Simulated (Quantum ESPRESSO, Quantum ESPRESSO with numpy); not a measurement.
# Band extrema and thermoelectric coefficients of Al2O3

Aim: where do the bands of Al2O3 have their extrema, how heavy are electrons and holes, and what Seebeck coefficient follows?

Method: DFT PBEsol, scalar-relativistic, plane waves, GBRV ultrasoft pseudopotentials, in Quantum ESPRESSO 7.5.

Report form: the programs' logs are mostly left out.

**1. The structure**

The structure is hexagonal, space group P-6m2 (No. 187). The conventional cell has a = 2.884 Å, b = 2.884 Å, c = 9.337 Å, α = 90.00°, β = 90.00°, γ = 120.00°. Al has 6 O at 1.80 to 2.18 Å nearest. Nearest to O lie 3 Al at 1.80 Å. O has 6 Al at 2.18 Å nearest. Farther neighbours and most contacts between anions are not listed.

**2. A first look on a coarse mesh**

A cheap first run: it tells metal from semiconductor and sets the mesh and the occupations of what follows.

Input file probe.in:

```
 &control
    calculation='scf',
    prefix='x',
    outdir='./tmp',
    pseudo_dir='./pseudo',
    tprnfor=.true.,
    tstress=.true.,
    verbosity='high',
 /
 &system
    ibrav=0,
    nat=5,
    ntyp=2,
    ecutwfc=45.0,
    ecutrho=270.0,
    occupations='smearing',
    smearing='gaussian',
    degauss=0.01,
 /
 &electrons
    conv_thr=1.0d-07,
    mixing_beta=0.7,
    electron_maxstep=100,
 /
ATOMIC_SPECIES
 Al     26.9815  Al.upf
 O      15.9990  O.upf
CELL_PARAMETERS angstrom
     2.884324948    0.000000000    0.000000000
    -1.442162474    2.497898678    0.000000000
     0.000000000    0.000000000    9.336754460
ATOMIC_POSITIONS crystal
 Al     0.000000000   0.000000000   0.149992330
 Al     0.000000000   0.000000000   0.850007670
 O      0.333333330   0.666666670   0.222316920
 O      0.666666670   0.333333330   0.000000000
 O      0.333333330   0.666666670   0.777683080
K_POINTS automatic
 9 9 2 0 0 0
```

Command:

```
> OMP_NUM_THREADS=1 mpirun -n 8 pw.x -nk 8 -in probe.in > probe.out
```

The job ended after 3.6 s (8 MPI ranks of Arm Neoverse V1, shared host; peak memory 0.08 GiB; 28 s of CPU time).

A gap read on the k-mesh alone can miss the band edges.

This step gave:

```yaml
free_energy: -1505.0455 eV
energy_per_atom: -301.0091 eV
volume_per_atom: 13.45 Å³
pressure: -2.382 GPa
gap_on_the_ground_state_mesh: 4.758 eV
```

Force by atom:

```tsv
atom	x (eV/Å)	y (eV/Å)	z (eV/Å)	size
Al1	0.000	0.000	-0.140	0.140
Al2	0.000	0.000	0.140	0.140
O3	0.000	0.000	-0.074	0.074
O4	0.000	0.000	0.000	0.000
O5	0.000	0.000	0.074	0.074
```

The cell starts stretched (-2.4 GPa), and the mesh shows a gap of 4.76 eV.

**3. Relaxation**

Band edges move by tens of meV for each per cent of volume, so cell and ions are relaxed before anything is read from the bands.

relax.in, as its differences from probe.in of step 2:

```diff
@@ -1,3 +1,3 @@
  &control
-    calculation='scf',
+    calculation='vc-relax',
     prefix='x',
@@ -7,3 +7,5 @@
     tstress=.true.,
-    verbosity='high',
+    forc_conv_thr=2.0d-05,
+    etot_conv_thr=1.0d-07,
+    nstep=40,
  /
@@ -15,10 +17,14 @@
     ecutrho=270.0,
-    occupations='smearing',
-    smearing='gaussian',
-    degauss=0.01,
+    occupations='fixed',
+    nbnd=14,
  /
  &electrons
-    conv_thr=1.0d-07,
+    conv_thr=1.0d-11,
     mixing_beta=0.7,
     electron_maxstep=100,
+ /
+ &ions
+ /
+ &cell
+    press_conv_thr=0.1,
  /
```

Command:

```
> OMP_NUM_THREADS=1 mpirun -n 8 pw.x -nk 8 -in relax.in > relax.out
```

It took 69 s on 8 MPI ranks; peak memory 0.08 GiB.

Relaxation path (22 of 28):

```tsv
step	energy less that of the first step (eV)	largest force (eV/Å)	volume (Å³)
1	0.0000	0.1403	67.27
2	-0.0087	0.1393	66.45
4	-0.0100	0.0112	66.13
5	-0.0100	0.0089	66.12
6	-0.0100	0.0081	66.11
7	-0.0100	0.0060	66.09
9	-0.0100	0.0056	66.01
10	-0.0101	0.0077	65.93
11	-0.0102	0.0102	65.80
13	-0.0104	0.0166	65.34
14	-0.0107	0.0230	64.92
15	-0.0111	0.0323	64.30
16	-0.0118	0.0426	63.36
18	-0.0145	0.0436	59.87
19	-0.0153	0.0869	56.85
20	-0.0172	0.0302	57.95
22	-0.0189	0.0050	56.67
23	-0.0189	0.0037	56.75
24	-0.0189	0.0022	56.74
25	-0.0189	0.0010	56.74
27	-0.0189	0.0002	56.74
28	-0.0084	0.0030	56.74
```

```tsv
cell as run	before	after	change
a (Å)	2.884	2.865	-0.7 %
b (Å)	2.884	2.865	-0.7 %
c (Å)	9.337	7.980	-14.5 %
volume (Å³/atom)	13.45	11.35	-15.7 %
```

The atoms that moved most (Å, as changes of fractional coordinates times the final cell):

```tsv
atom	dx	dy	dz	length
O3	0.000	0.000	0.294	0.294
O5	0.000	0.000	-0.294	0.294
Al2	0.000	0.000	-0.191	0.191
Al1	0.000	0.000	0.191	0.191
```

Numbers from this step:

- free energy: -1505.0539 eV
- energy per atom: -301.0108 eV
- volume per atom: 11.35 Å³
- pressure: 0.08567 GPa
- gap on the ground-state mesh: 4.749 eV

The relaxation ends with a largest force of 0.0030 eV/Å.

**4. Ground state**

The self-consistent density of the unstrained cell, on which its band runs build.

Input file scf.in:

```
 &control
    calculation='scf',
    prefix='x',
    outdir='./tmp',
    pseudo_dir='./pseudo',
    tprnfor=.true.,
    tstress=.true.,
 /
 &system
    ibrav=0,
    nat=5,
    ntyp=2,
    ecutwfc=45.0,
    ecutrho=270.0,
    occupations='fixed',
    nbnd=14,
 /
 &electrons
    conv_thr=1.0d-12,
    mixing_beta=0.7,
    electron_maxstep=100,
 /
ATOMIC_SPECIES
 Al     26.9815  Al.upf
 O      15.9990  O.upf
CELL_PARAMETERS angstrom
     2.865290099    0.000000000    0.000000000
    -1.432645050    2.481414015    0.000000000
     0.000000000    0.000000000    7.980454192
ATOMIC_POSITIONS crystal
 Al     0.000000000   0.000000000   0.173867226
 Al     0.000000000   0.000000000   0.826132774
 O      0.333333333   0.666666667   0.259101304
 O      0.666666667   0.333333333   0.000000000
 O      0.333333333   0.666666667   0.740898696
K_POINTS automatic
 9 9 2 0 0 0
```

Command:

```
> OMP_NUM_THREADS=1 mpirun -n 8 pw.x -nk 8 -in scf.in > scf.out
```

Wall time 3.9 s (8 MPI ranks); peak memory 0.09 GiB; 31 s of CPU time.

At this level the gap is 4.75 eV on the k-mesh of the self-consistent run, which can miss the band edges.

**5. Bands over the whole zone**

A mesh of 24×24×6 points at fixed density shows where the extrema lie and feeds the interpolation.

nscf.in, as its differences from scf.in of step 4:

```diff
@@ -1,3 +1,4 @@
  &control
-    calculation='scf',
+  verbosity = 'high'
+    calculation='nscf',
     prefix='x',
@@ -5,6 +6,5 @@
     pseudo_dir='./pseudo',
-    tprnfor=.true.,
-    tstress=.true.,
  /
  &system
+  nbnd = 23
     ibrav=0,
@@ -15,5 +15,6 @@
     occupations='fixed',
-    nbnd=14,
  /
  &electrons
+  diago_full_acc = .true.
+  diago_thr_init = 1.0d-9
     conv_thr=1.0d-12,
@@ -36,2 +37,2 @@
 K_POINTS automatic
- 9 9 2 0 0 0
+ 24 24 6 0 0 0
```

Command:

```
> OMP_NUM_THREADS=1 mpirun -n 8 pw.x -nk 8 -in nscf.in > nscf.out
```

Run time: 14 s. Hardware: 8 MPI ranks; peak memory 0.09 GiB; 1.9 min of CPU time.

This step gave:

```
gap on the band mesh : 4.747 eV
```

**6. Bands along a path**

Eigenvalues along a path through the zone show the dispersion between the points of the mesh.

A path through the symmetry points, for the eye.

bands.in, as its differences from nscf.in of step 5:

```diff
@@ -2,3 +2,3 @@
   verbosity = 'high'
-    calculation='nscf',
+    calculation='bands',
     prefix='x',
@@ -36,3 +36,12 @@
  O      0.333333333   0.666666667   0.740898696
-K_POINTS automatic
- 24 24 6 0 0 0
+K_POINTS crystal
+ 75
+   0.000000000  0.000000000  0.000000000 1
+   0.062500000  0.000000000  0.000000000 1
+   0.125000000  0.000000000  0.000000000 1
+   0.187500000  0.000000000  0.000000000 1
+   0.250000000  0.000000000  0.000000000 1
+   0.312500000  0.000000000  0.000000000 1
+   0.375000000  0.000000000  0.000000000 1
+   0.437500000  0.000000000  0.000000000 1
+      [... 67 more points cut here ...]
```

Command:

```
> OMP_NUM_THREADS=1 mpirun -n 8 pw.x -nk 8 -in bands.in > bands.out
```

The job ended after 5.1 s (8 MPI ranks; peak memory 0.09 GiB; 40 s of CPU time).

Electronic bands along the path, in eV, zero at the Fermi or highest occupied level of the dense run; v1 is the highest filled band, c1 the lowest empty one:

```tsv
point	v4	v3	v2	v1	c1	c2	c3
Γ	-1.25	-0.65	-0.65	-0.20	4.75	7.55	8.18
halfway	-1.65	-1.11	-0.85	-0.10	7.04	8.86	9.51
M	-2.02	-1.10	-0.86	-0.71	7.68	8.88	8.89
halfway	-2.03	-1.81	-0.87	-0.33	8.64	9.37	9.81
K	-2.99	-1.41	-1.13	-0.15	9.52	9.59	10.65
halfway	-2.01	-1.36	-0.82	-0.14	7.65	9.29	9.95
Γ	-1.25	-0.65	-0.65	-0.20	4.75	7.55	8.18
halfway	-1.26	-0.65	-0.65	-0.34	4.90	7.39	8.11
A	-1.26	-0.65	-0.65	-0.48	5.06	7.19	8.07
halfway	-1.66	-0.93	-0.84	-0.23	7.15	8.46	9.73
L	-2.02	-1.10	-0.97	-0.59	7.73	8.72	9.11
halfway	-2.02	-1.86	-0.96	-0.22	8.68	9.27	9.99
H	-2.97	-1.42	-1.24	-0.05	9.42	9.60	10.65
halfway	-2.03	-1.36	-0.66	-0.25	7.71	8.95	10.34
A	-1.26	-0.65	-0.65	-0.48	5.06	7.19	8.07
jump to L	-2.02	-1.10	-0.97	-0.59	7.73	8.72	9.11
halfway	-2.02	-1.10	-0.93	-0.64	7.71	8.79	9.00
M	-2.02	-1.10	-0.86	-0.71	7.68	8.88	8.89
jump to H	-2.97	-1.42	-1.24	-0.05	9.42	9.60	10.65
halfway	-2.98	-1.42	-1.19	-0.10	9.47	9.59	10.65
K	-2.99	-1.41	-1.13	-0.15	9.52	9.59	10.65
```

The path shows an indirect gap of 4.75 eV (valence top between K and Γ, conduction bottom at Γ). The least direct gap is 4.95 eV.

**7. Search between mesh points**

An extremum need not lie on a mesh point. Small steps around each candidate give slope and curvature, and a Newton step moves towards the true extremum.

bands.in: that of step 6 with these lines changed.

```diff
@@ -37,11 +37,11 @@
 K_POINTS crystal
- 75
-   0.000000000  0.000000000  0.000000000 1
-   0.062500000  0.000000000  0.000000000 1
-   0.125000000  0.000000000  0.000000000 1
-   0.187500000  0.000000000  0.000000000 1
-   0.250000000  0.000000000  0.000000000 1
-   0.312500000  0.000000000  0.000000000 1
-   0.375000000  0.000000000  0.000000000 1
-   0.437500000  0.000000000  0.000000000 1
-      [... 67 more points cut here ...]
+ 38
+   0.083333333  0.125000000  0.000000000 1
+   0.107389595  0.112971869  0.000000000 1
+   0.083333333  0.145833333  0.000000000 1
+   0.083333333  0.125000000  0.067001903 1
+   0.100343679  0.131226219  0.000000000 1
+   0.100343679  0.101763436  0.000000000 1
+   0.100343679  0.116494827  0.047377500 1
+   0.100343679  0.116494827 -0.047377500 1
+      [... 30 more points cut here ...]
```

Run time: 3.3 s. Hardware: 8 MPI ranks; peak memory 0.09 GiB.

**8. Search between mesh points**

bands.in: that of step 7 with these lines changed.

```diff
@@ -38,10 +38,10 @@
  38
-   0.083333333  0.125000000  0.000000000 1
-   0.107389595  0.112971869  0.000000000 1
-   0.083333333  0.145833333  0.000000000 1
-   0.083333333  0.125000000  0.067001903 1
-   0.100343679  0.131226219  0.000000000 1
-   0.100343679  0.101763436  0.000000000 1
-   0.100343679  0.116494827  0.047377500 1
-   0.100343679  0.116494827 -0.047377500 1
+   0.095179647  0.104034932  0.000000000 1
+   0.103198401  0.100025555  0.000000000 1
+   0.095179647  0.110979376  0.000000000 1
+   0.095179647  0.104034932  0.022333968 1
+   0.100849762  0.106110338  0.000000000 1
+   0.100849762  0.096289411  0.000000000 1
+   0.100849762  0.101199874  0.015792500 1
+   0.100849762  0.101199874 -0.015792500 1
       [... 30 more points cut here ...]
```

Elapsed: 3 s, on 8 MPI ranks; peak memory 0.09 GiB; 23 s of CPU time.

**9. Effective masses**

Central differences along 13 directions give the curvature at each extremum. Two step lengths are used, which the caption names.

bands.in: that of step 8 with these lines changed.

```diff
@@ -37,11 +37,11 @@
 K_POINTS crystal
- 38
-   0.095179647  0.104034932  0.000000000 1
-   0.103198401  0.100025555  0.000000000 1
-   0.095179647  0.110979376  0.000000000 1
-   0.095179647  0.104034932  0.022333968 1
-   0.100849762  0.106110338  0.000000000 1
-   0.100849762  0.096289411  0.000000000 1
-   0.100849762  0.101199874  0.015792500 1
-   0.100849762  0.101199874 -0.015792500 1
-      [... 30 more points cut here ...]
+ 159
+   0.000000000  0.000000000  0.000000000 1
+   0.003648201 -0.001824100  0.000000000 1
+   0.000000000  0.003159434  0.000000000 1
+   0.000000000  0.000000000  0.010161030 1
+   0.002579667  0.000944224  0.000000000 1
+   0.002579667 -0.003523891  0.000000000 1
+   0.002579667 -0.001289834  0.007184933 1
+   0.002579667 -0.001289834 -0.007184933 1
+      [... 151 more points cut here ...]
```

Wall time 10 s (8 MPI ranks); peak memory 0.09 GiB.

This step gave:

- gap: 4.745 eV
- least direct gap at the extrema: 4.948 eV

Principal masses from central differences at 0.008 and 0.03 1/Å; none where several bands meet, where no mass tensor could be fitted or where the gap at the point is too small for a parabola; 0.04 and 0.08 1/Å away from Γ, extrapolated to zero step, since the plane-wave count jumps with k; further search points (duplicates, points on the flank of a listed extremum, points without a mass tensor) are left out. Band extrema:

```tsv
band	point	k1	k2	k3	valleys in the zone	degeneracy	E - E_VBM (eV)	direct gap there (eV)	m1 (m_e)	m2 (m_e)	m3 (m_e)	DOS mass of one valley (m_e)	conductivity mass (m_e)	non-parabolicity (1/eV)
conduction	Γ	0	0	0	1	1	4.745	4.948	0.361	0.361	0.833	0.477	0.445	-
valence	(0.1,0.1,0)	0.099	0.0996	0	6	1	0	6.196	1.69	2.13	9.53	3.25	2.57	-
```

Cartesian directions of the cell. Directional masses, by row:

```tsv
band	point	branch from the edge	offset from the edge (eV)	m along 100 (m_e)	m along 010 (m_e)	m along 001 (m_e)	m along 110 (m_e)	m along 101 (m_e)	m along 011 (m_e)	m along 111 (m_e)
conduction	Γ	1	0	0.361	0.361	0.834	0.361	0.504	0.504	0.445
valence	(0.1,0.1,0)	1	0	5.1	2.64	1.69	2.24	2.54	2.06	2.03
```

The refined gap is 4.745 eV, 5 meV under the value on the ground-state mesh, which misses an extremum.

**10. Transport from the interpolated bands**

Boltzmann transport with one relaxation time: doping only moves the chemical potential, and τ drops out of the Seebeck and Hall coefficients.

This step: DFT PBEsol, scalar-relativistic, plane waves, GBRV ultrasoft pseudopotentials (Quantum ESPRESSO with numpy post-processing).

This step gave:

```yaml
hole_density_of_states_mass_at_300_k: 10.2 m_e, all valleys
electron_density_of_states_mass_at_300_k: 0.487 m_e, all valleys; rough where light
gap_used: 4.745 eV
```

Rigid bands, constant relaxation time; rows that the mesh does not resolve are left out; y agrees with x. Transport, by row, the first 40 of 48 rows:

```tsv
T (K)	doping (cm^-3, + holes)	mu - E_VBM (eV)	S x (uV/K)	S z (uV/K)	sigma/tau x (1/(Ω m s))	sigma/tau z (1/(Ω m s))	kappa_e/tau x (W/(m K s))	kappa_e/tau z (W/(m K s))	S² sigma/tau x (W/(m K² s))	S² sigma/tau z (W/(m K² s))	R_H, B along z (cm³/C)	Lorenz number (1e-8 V²/K²)	conductivity mass (m_e)	minority/majority carriers	mean S with tau ~ 1/DOS (uV/K)
300	-1.00e21	5.358	-14.6	0.1	6.08e19	5.81e18	4.41e14	4.25e13	1.30e10	91500	-0.00625	2.42	0.664	8.00e-91	-11.3
300	-3.00e20	5.041	-40.9	-14.6	2.07e19	5.38e18	1.49e14	3.55e13	3.47e10	1.14e9	-0.0208	2.37	0.542	5.60e-85	-14.4
300	-1.00e20	4.895	-70.9	-59.9	7.28e18	2.63e18	5.00e13	1.69e13	3.65e10	9.43e9	-0.0624	2.27	0.492	4.70e-82	-39.8
300	-3.00e19	4.807	-133.7	-126.2	2.24e18	8.88e17	1.41e13	5.22e12	4.01e10	1.41e10	-0.208	2.07	0.472	4.80e-80	-95.3
300	-1.00e19	4.759	-212.5	-205.7	7.54e17	3.07e17	4.44e12	1.70e12	3.40e10	1.30e10	-0.624	1.94	0.466	9.10e-79	-167.8
300	-3.00e18	4.721	-309.8	-303.4	2.27e17	9.32e16	1.30e12	5.00e11	2.18e10	8.58e9	-2.08	1.89	0.463	1.30e-77	-262
300	-1.00e18	4.69	-402.5	-396.2	7.58e16	3.12e16	4.30e11	1.65e11	1.23e10	4.90e9	-6.25	1.87	0.463	1.30e-76	-353.8
300	-1.00e17	4.63	-600.1	-593.8	7.58e15	3.13e15	4.28e10	1.65e10	2.73e9	1.10e9	-62.5	1.86	0.462	1.40e-74	-550.8
300	1.00e17	0.2328	974.8	949.3	7.08e14	1.38e15	3.90e9	5.07e9	6.73e8	1.24e9	8.93	1.54	3.03	1.40e-74	933.3
300	1.00e18	0.1732	776.4	750.9	7.08e15	1.38e16	3.90e10	5.07e10	4.27e9	7.75e9	0.893	1.54	3.03	1.40e-76	734.9
300	3.00e18	0.1448	681.7	656.2	2.12e16	4.12e16	1.17e11	1.52e11	9.87e9	1.78e10	0.298	1.54	3.03	1.50e-77	640.2
300	1.00e19	0.1136	578	552.5	7.08e16	1.38e17	3.90e11	5.07e11	2.37e10	4.20e10	0.0893	1.54	3.03	1.30e-78	536.5
300	3.00e19	0.0849	483.5	457.8	2.12e17	4.12e17	1.17e12	1.52e12	4.96e10	8.63e10	0.0298	1.54	3.03	1.50e-79	441.9
300	1.00e20	0.0529	380.3	354.2	7.08e17	1.37e18	3.94e12	5.09e12	1.02e11	1.71e11	0.009	1.56	3.04	1.30e-80	338.4
300	3.00e20	0.0218	287.4	259.8	2.12e18	4.04e18	1.21e13	1.54e13	1.75e11	2.73e11	0.00307	1.59	3.06	1.30e-81	244.3
300	1.00e21	-0.0187	190.5	158	7.06e18	1.28e19	4.26e13	5.19e13	2.56e11	3.19e11	0.00106	1.7	3.14	8.10e-83	143.5
600	-1.00e21	5.356	-29.2	-0.2	6.05e19	5.80e18	8.47e14	8.41e13	5.17e10	153000	-0.00625	2.34	0.667	2.10e-45	-21.8
600	-3.00e20	5.032	-76.5	-33.7	2.05e19	4.91e18	2.74e14	5.49e13	1.20e11	5.59e9	-0.0208	2.19	0.553	3.80e-42	-40.1
600	-1.00e20	4.879	-131.1	-104	7.16e18	2.37e18	9.20e13	2.37e13	1.23e11	2.56e10	-0.0625	2.07	0.507	2.20e-40	-82.1
600	-3.00e19	4.774	-214.2	-193.6	2.19e18	7.98e17	2.65e13	7.54e12	1.01e11	2.99e10	-0.208	1.94	0.489	5.50e-39	-161.4
600	-1.00e19	4.704	-302.1	-283.2	7.36e17	2.75e17	8.64e12	2.53e12	6.72e10	2.20e10	-0.625	1.89	0.484	6.40e-38	-247.4
600	-3.00e18	4.637	-403.3	-385.1	2.21e17	8.34e16	2.57e12	7.60e11	3.60e10	1.24e10	-2.08	1.87	0.482	7.80e-37	-347.8
600	-1.00e18	4.579	-497.3	-479.2	7.38e16	2.79e16	8.55e11	2.53e11	1.83e10	6.40e9	-6.25	1.86	0.482	7.20e-36	-441.5
600	-1.00e17	4.459	-695.4	-677.4	7.39e15	2.79e15	8.54e10	2.53e10	3.57e9	1.28e9	-62.5	1.86	0.481	7.30e-34	-639.5
600	1.00e17	0.5139	1061	999.9	7.11e14	9.76e14	7.21e9	4.58e9	8.00e8	9.76e8	19.7	1.32	3.53	7.30e-34	1006
600	1.00e18	0.3948	862.4	801.5	7.11e15	9.76e15	7.21e10	4.58e10	5.29e9	6.27e9	1.97	1.32	3.53	7.30e-36	807.3
600	3.00e18	0.338	767.7	706.8	2.13e16	2.93e16	2.16e11	1.37e11	1.26e10	1.46e10	0.657	1.32	3.53	8.10e-37	712.6
600	1.00e19	0.2757	664	603.1	7.11e16	9.75e16	7.21e11	4.58e11	3.13e10	3.55e10	0.197	1.32	3.53	7.30e-38	608.9
600	3.00e19	0.2187	569.4	508.4	2.13e17	2.92e17	2.16e12	1.37e12	6.92e10	7.55e10	0.0659	1.32	3.53	8.10e-39	514.3
600	1.00e20	0.1557	465.9	404.5	7.11e17	9.68e17	7.22e12	4.57e12	1.54e11	1.58e11	0.0199	1.32	3.54	7.20e-40	410.8
600	3.00e20	0.097	371.9	309.6	2.13e18	2.86e18	2.17e13	1.36e13	2.95e11	2.74e11	0.00677	1.33	3.56	7.70e-41	316.9
600	1.00e21	0.0279	270.5	205.1	7.12e18	9.00e18	7.29e13	4.45e13	5.21e11	3.79e11	0.00218	1.37	3.64	6.00e-42	216.2
900	-1.00e21	5.353	-43.7	-2.2	5.99e19	5.77e18	1.20e15	1.20e14	1.15e11	29000000	-0.00627	2.23	0.673	3.80e-30	-32.1
900	-3.00e20	5.017	-106.2	-53.6	2.02e19	4.42e18	3.73e14	6.34e13	2.28e11	1.27e10	-0.0209	2.01	0.566	9.60e-28	-65.9
900	-1.00e20	4.85	-175.9	-134.5	7.01e18	2.06e18	1.26e14	2.52e13	2.17e11	3.72e10	-0.0626	1.92	0.526	2.50e-26	-120.8
900	-3.00e19	4.723	-267.6	-231.8	2.14e18	6.91e17	3.74e13	8.02e12	1.53e11	3.72e10	-0.209	1.85	0.51	4.30e-25	-208.5
900	-1.00e19	4.628	-358.4	-324.4	7.17e17	2.38e17	1.24e13	2.71e12	9.21e10	2.50e10	-0.626	1.83	0.505	4.40e-24	-298.1
900	-3.00e18	4.53	-460.7	-427.3	2.16e17	7.21e16	3.70e12	8.17e11	4.58e10	1.32e10	-2.09	1.82	0.504	5.10e-23	-400
900	-1.00e18	4.444	-555	-521.8	7.19e16	2.41e16	1.23e12	2.73e11	2.22e10	6.57e9	-6.26	1.81	0.503	4.70e-22	-494.1
900	-1.00e17	4.265	-753.3	-720.1	7.19e15	2.42e15	1.23e11	2.73e10	4.08e9	1.25e9	-62.6	1.81	0.503	4.70e-20	-692.3
```

Mean of the diagonal. Table of Seebeck coefficient by p-type doping:

```tsv
p-type doping (cm^-3)	300 K (μV/K)	600 K (μV/K)	900 K (μV/K)
1.0e17	966	1040	1075
1.0e18	768	842	876
3.0e18	673	747	782
1.0e19	570	644	678
3.0e19	475	549	583
1.0e20	372	445	479
3.0e20	278	351	385
1.0e21	180	249	281
```

The density of states has structure finer than the step of the table below, so its rows give means over 0.2 eV, whole bins alone (the curve runs from -1.5 to 6.22 eV). Peaks (eV: height): -1.10: 4.80, -0.86: 6.57, -0.18: 4.90.

The density of states by energy, zero at the valence-band maximum; means over each step:

```tsv
energy (eV)	density of states (states/eV/cell)
-1.4	2.21
-1.2	2.54
-1.0	4.09
-0.8	5.76
-0.6	4.22
-0.4	3.38
-0.2	4.12
0.0	1.15
0.2	0
0.4	0
0.6	0
0.8	0
1.0	0
1.2	0
1.4	0
1.6	0
1.8	0
2.0	0
2.2	0
2.4	0
2.6	0
2.8	0
3.0	0
3.2	0
3.4	0
3.6	0
3.8	0
4.0	0
4.2	0
4.4	0
4.6	0
4.8	0.0281
5.0	0.0888
5.2	0.128
5.4	0.140
5.6	0.150
5.8	0.166
6.0	0.183
```

Settings: bands on 24×24×6 points, 1573 star functions (5 a point), sums on 135×135×42; no shift of the gap.

The thermal density-of-states mass of electrons, 0.49 mₑ, agrees with 0.48 mₑ from the curvature and the valley count.

**11. Outcome**

| Item | Value |
| --- | --- |
| gap | 4.745 eV, indirect |
| valence-band maximum | k = (0.1, 0.1, 0) |
| conduction-band minimum | Γ |
| electron masses (mₑ) | 0.361, 0.361, 0.833 |
| hole masses (mₑ) | 1.69, 2.13, 9.53 |
| hole valleys | 6 |
| Seebeck coefficient at 300 K, n-type 1e19 cm⁻³ (x, y, z) | -212, -212, -206 µV/K |
| Seebeck coefficient at 300 K, p-type 1e19 cm⁻³ (x, y, z) | 578, 578, 552 µV/K |

What this shows: Al2O3 has an indirect gap of 4.74 eV at this level, from k = (0.1, 0.1, 0) to Γ, with conductivity masses of 0.45 mₑ (from the curvature) for electrons and 2.6 mₑ for holes. The conduction valley is anisotropic: its heaviest mass is 2.3 times its lightest. At 1e20 cm⁻³ and 300 K the power factor over τ is larger for holes, by a factor of 4.5; equal relaxation times are assumed, which favours heavy bands. Between 1e17 and 1e18 cm⁻³ the Seebeck coefficient of holes falls by 198 µV/K, the (k/e) ln 10 = 198 µV/K a decade of a non-degenerate gas. At 300 K and 1e18 cm⁻³ the holes give a Lorenz number of 1.54e-8 V²/K², against 1.86e-8 for one parabolic band: bands that are flat along one direction or narrow against kT pull it down (1.49e-8 in two dimensions). Semilocal functionals usually give gaps that are too small, and light masses that are too light along with them.

[Launcher and loader lines and one remark on files are left out of these logs.]

[Logs are printed without paths, hosts, clocks, repeated set-up lines and the standing remarks that a program may print on its own settings, such as how far it seeks lower states.]

[Hosts, paths, dates, database ids (printed as entryN), source tags and the programs' standing remarks are cut or masked in the printed files.]
